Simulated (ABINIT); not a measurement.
# Quasiparticle gap of Ag3SI (Pm-3m) in ABINIT, part 3 of 3

How does a plane-wave GW calculation on Ag3SI (Pm-3m) run from the first input to the gap?

ABINIT 10.8.3; PBEsol and many-body steps on it, plane waves. Known limits of the many-body steps: not at the basis limit; d shell near the gap, gap tends to lie low; no spin-orbit coupling; coarse k mesh.

So far. Step 4 (Empty states on the mesh, 2×2×2 mesh, 122 bands): On this mesh the gap is 0.674 eV. Step 5 (Screening, 2×2×2 mesh, 112 bands, screening to 106.1 eV): Local fields lower ε∞ by 7 %. On a Γ-centred mesh this coarse the value itself is usually too large, while a short band sum pulls it down.

## (6) Self-energy, 2×2×2 mesh, 112 bands, screening to 106.1 eV

The self-energy is evaluated for the states that the input lists, and the levels follow from it, in one-shot runs by the linearised quasiparticle equation.

This step: G0W0 on PBEsol, plane waves, norm-conserving pseudopotentials.

File run.abi:

```
acell 3*1.0 Angstrom
rprim 
  4.890000000000 0.000000000000 0.000000000000
  0.000000000000 4.890000000000 0.000000000000
  0.000000000000 0.000000000000 4.890000000000
ntypat 3
znucl 47 16 53
natom 5
typat 1 1 1 2 3
xred 
  0.500000000000 0.500000000000 0.000000000000
  0.000000000000 0.500000000000 0.500000000000
  0.500000000000 0.000000000000 0.500000000000
  0.500000000000 0.500000000000 0.500000000000
  0.000000000000 0.000000000000 0.000000000000
pp_dirpath "pseudos"
pseudos "Ag.upf, S.upf, I.upf"
ecut 37
ngkpt 2 2 2
nshiftk 1
shiftk 0 0 0
kptopt 1
chksymbreak 0
istwfk *1
occopt 1
irdwfk 1
optdriver 4
nband 112
gwcalctyp 0
ecutsigx 37
symsigma 1
nkptgw 2
kptgw 
  0.5000000000 0.5000000000 0.0000000000
  0.0000000000 0.0000000000 0.0000000000
bdgw 
  34 37
  33 38
ecuteps 3.9
irdscr 1
ppmodel 1
indata_prefix "in"
outdata_prefix "out"
tmpdata_prefix "tmp"
```

On the command line:

```console
> OMP_NUM_THREADS=1 mpirun -n 4 abinit run.abi > log
```

Numbers of over 12 decimals in the logs are rounded to 6 here.

What it wrote:

```text
.Version 10.8.3 of ABINIT. v10.8.2 released Aug 2026.

 Symmetries : space group Pm -3 m (#221); Bravais cP (primitive cubic)
[... echo of the input left out ...]
== DATASET  1 ==================================================================
-   mpi_nproc: 4, omp_nthreads: 1 (-1 if OMP is not activated)

--- !DatasetInfo
iteration_state: {dtset: 1, }
dimensions: {natom: 5, nkpt: 4, mband: 112, nsppol: 1, nspinor: 1, nspden: 1, mpw: 8480, }
cutoff_energies: {ecut:  37.0, pawecutdg:  -1.0, }
electrons: {nelect:   7.00000000E+01, charge:   0.00000000E+00, occopt:   1.00000000E+00, tsmear:   1.00000000E-02, }

 SIGMA: Calculation of the GW corrections

 Based on a program developped by R.W. Godby, V. Olevano, G. Onida, and L. Reining.
 Incorporated in ABINIT by V. Olevano, G.-M. Rignanese, and M. Torrent.
.Using double precision arithmetic ; gwpc =  8

[... cell and pseudopotentials left out ...]
--------------------------------------------------------------------------------

 ==== K-mesh for the wavefunctions ====
 Number of points in the irreducible wedge :     4
[... list of points left out ...]
 Together with 48 symmetry operations and time-reversal symmetry
 yields     8 points in the full Brillouin Zone.

 ==== Q-mesh for screening function ====
 Number of points in the irreducible wedge :     4
[... list of points left out ...]
 Together with 48 symmetry operations and time-reversal symmetry
 yields     8 points in the full Brillouin Zone.

 vcoul_init : cutoff-mode = AUXILIARY_FUNCTION
 q-points for optical limit:   1
     1)      0.000010    0.000020    0.000030
 setmesh: FFT mesh size selected  =    54x   54x   54
          total number of points  =       157464

 Number of electrons calculated from density =   70.0000; Expected =   70.0000
 average of density, n =  0.088710
 r_s =    1.3910
 omega_plasma =   28.7305 [eV]

 === KS Band Gaps ===
  >>>> For spin  1
   Minimum direct gap =   0.9045 [eV], located at k-point      :   0.5000  0.5000  0.0000
   Fundamental gap    =   0.6742 [eV], Top of valence bands at :   0.5000  0.5000  0.0000
                                       Bottom of conduction at :   0.0000  0.0000  0.0000
 SIGMA fundamental parameters:
 PLASMON POLE MODEL  1
 number of plane-waves for SigmaX                 8409
 number of plane-waves for SigmaC and W            257
 number of plane-waves for wavefunctions          8409
 number of bands                                   112
 number of independent spin polarizations            1
 number of spinorial components                      1
 number of k-points in IBZ                           4
 number of q-points in IBZ                           4
 number of symmetry operations                      48
 number of k-points in BZ                            8
 number of q-points in BZ                            8
 number of frequencies for dSigma/dE                 9
 frequency step for dSigma/dE [eV]                0.25
 number of omega for Sigma on real axis              0
 max omega for Sigma on real axis  [eV]           0.00
 zcut for avoiding poles [eV]                     0.10

 EPSILON^-1 parameters (SCR file):
 dimension of the eps^-1 matrix on file            257
 dimension of the eps^-1 matrix used               257
 number of plane-waves for wavefunctions          8409
 number of bands                                   112
 number of q-points in IBZ                           4
 number of frequencies                               2
 number of real frequencies                          1
 number of imag frequencies                          1

 matrix elements of self-energy operator (all in [eV])

 Perturbative Calculation

--- !SelfEnergy_ee
iteration_state: {dtset: 1, }
kpoint     : [   0.500,    0.500,    0.000, ]
spin       : 1
KS_gap     :    0.904
QP_gap     :    1.598
Delta_QP_KS:    0.694
data: !SigmaeeData |
     Band     E0 <VxcDFT>   SigX SigC(E0)      Z dSigC/dE  Sig(E)    E-E0       E
       34   5.745 -17.398 -20.387   3.078   0.791  -0.264 -17.327   0.071   5.816
       35   5.745 -17.398 -20.387   3.078   0.791  -0.264 -17.327   0.071   5.816
       36   6.650 -11.398  -6.791  -3.663   0.810  -0.235 -10.634   0.765   7.414
       37   7.605  -9.347  -5.307  -3.489   0.818  -0.222  -8.896   0.451   8.056

--- !SelfEnergy_ee
iteration_state: {dtset: 1, }
kpoint     : [   0.000,    0.000,    0.000, ]
spin       : 1
KS_gap     :    2.364
QP_gap     :    3.281
Delta_QP_KS:    0.917
data: !SigmaeeData |
     Band     E0 <VxcDFT>   SigX SigC(E0)      Z dSigC/dE  Sig(E)    E-E0       E
       33   4.056 -11.567 -14.342   2.592   0.791  -0.264 -11.712  -0.145   3.911
       34   4.056 -11.567 -14.342   2.592   0.791  -0.264 -11.712  -0.145   3.911
       35   4.056 -11.567 -14.342   2.592   0.791  -0.264 -11.712  -0.145   3.911
       36   6.419 -15.054 -11.264  -2.825   0.800  -0.249 -14.281   0.773   7.192
       37   7.703 -12.962  -8.540  -3.437   0.809  -0.236 -12.165   0.797   8.500
       38   7.703 -12.962  -8.540  -3.437   0.809  -0.236 -12.165   0.797   8.500

== END DATASET(S) ==============================================================
================================================================================

 -outvars: echo values of variables after computation  --------
           etotal      0.0000000000E+00
            nband         112
             nkpt           4
          spgroup         221
 [... the other variables as echoed above ...]

 Calculation completed.
```

Wall time 7.9 s (4 MPI ranks of Arm Neoverse V2, shared host); peak memory 1.1 GiB; 31 s of CPU time.

This step gave:

- G0W0 gap on the points computed: 1.376 eV
- starting gap on the mesh: 0.6743 eV
- k of the valence top: 0.5, 0.5, 0
- k of the conduction bottom: 0, 0, 0
- Z at the valence top: 0.791
- Z at the conduction bottom: 0.8
- least direct G0W0 gap on the computed points: 1.598 eV

The gap on the mesh goes from 0.67 eV to 1.38 eV, a correction of +0.70 eV.

Limits: finite bands, cutoff and mesh; d shell near the gap, gap tends to lie low; no spin-orbit coupling; coarse k mesh. v1 is the top filled band, c1 the lowest empty one. The levels before and after the correction (eV, zero at the valence-band top of each column):

```tsv
	conduction bottom	valence top
Kohn-Sham	0.67	0.00
G0W0	1.38	0.00
```

```tsv
	level	energy (eV)
Kohn-Sham	(0.5 0.5 0) v2-v1	0.000
Kohn-Sham	(0.5 0.5 0) c1	0.905
Kohn-Sham	(0.5 0.5 0) c2	1.860
Kohn-Sham	Γ v3-v1	-1.690
Kohn-Sham	Γ c1	0.674
Kohn-Sham	Γ c2-c3	1.958
G0W0	(0.5 0.5 0) v2-v1	0.000
G0W0	(0.5 0.5 0) c1	1.598
G0W0	(0.5 0.5 0) c2	2.240
G0W0	Γ v3-v1	-1.905
G0W0	Γ c1	1.376
G0W0	Γ c2-c3	2.684
```

## (7) Where the time went

Times are wall times on 4 MPI ranks of Arm Neoverse V2, shared host, good to a factor of about two.

```tsv
step	time	share	memory (GiB)
ground state	59 s	23 %	0.43
bands along the symmetry lines	2 min	47 %	0.57
empty states on the mesh	38 s	15 %	0.41
screening	29 s	12 %	1.3
self-energy	7.9 s	3 %	1.1
```

## (8) Outcome

```json
{
 "PBEsol gap": "0.67 eV, indirect",
 "G0W0 gap on the mesh": "1.38 eV",
 "GW settings": "2×2×2 mesh, 112 bands, screening to 106.1 eV, Godby-Needs plasmon pole",
 "known limits": "not at the basis limit; d shell near the gap, gap tends to lie low; no spin-orbit coupling; coarse k mesh"
}
```

**Reading.** G0W0 moves the gap on the mesh from 0.67 eV to 1.38 eV (+0.70 eV), with Z of 0.79 and 0.80 at the edges. Local fields lower the RPA ε∞ on this mesh from 24.07 to 22.49; a Γ-centred mesh this coarse tends to raise both, most where the direct gap is narrow, while a short band sum lowers them. Only 2 of the mesh's irreducible points were corrected, so a valley elsewhere could overtake. The dearest step here is «bands along the symmetry lines». Bands and cutoff are finite, so the gap is not at the basis limit. The miss can reach some tenths of an eV and take either sign; the mesh is an error of its own. In the G0W0 run levels were corrected at 2 k points alone, so a gap called «on the mesh» is the least over those, and an edge elsewhere would be missed. The 2×2×2 mesh is coarse for this cell, which bears on the long-range parts of exchange and screening. A d shell, filled or nearly so, lies near the gap. One-shot GW converges very slowly in bands there, not always from below, and on a semilocal start the gap tends to come out low; starts rich in exact exchange can overshoot instead. The many-body steps are scalar-relativistic: spin-orbit coupling is not in them.

[Paths, hosts, dates, memory and timing lines, banners, echoed tables and standing remarks are left out of the program output.]

[Logs are printed without paths, hosts, clocks, repeated set-up lines and the standing remarks that a program may print on its own settings, such as how far it seeks lower states.]

[Runs of the session that timed out or met a known fault of the program may be left out.]

[Hosts, paths, dates, database ids (printed as entryN), source tags and the programs' standing remarks are cut or masked in the printed files.]

[G0W0 gaps are taken among the corrected bands and points alone; a level outside them can change the order at an edge.]

[Where the unnamed code stands beside ABINIT at settings called matched, ABINIT's density can come from a denser mesh and the files from another edition; pairs whose starting gaps differed by over 0.03 eV were left out, so agreement reads better than it is.]
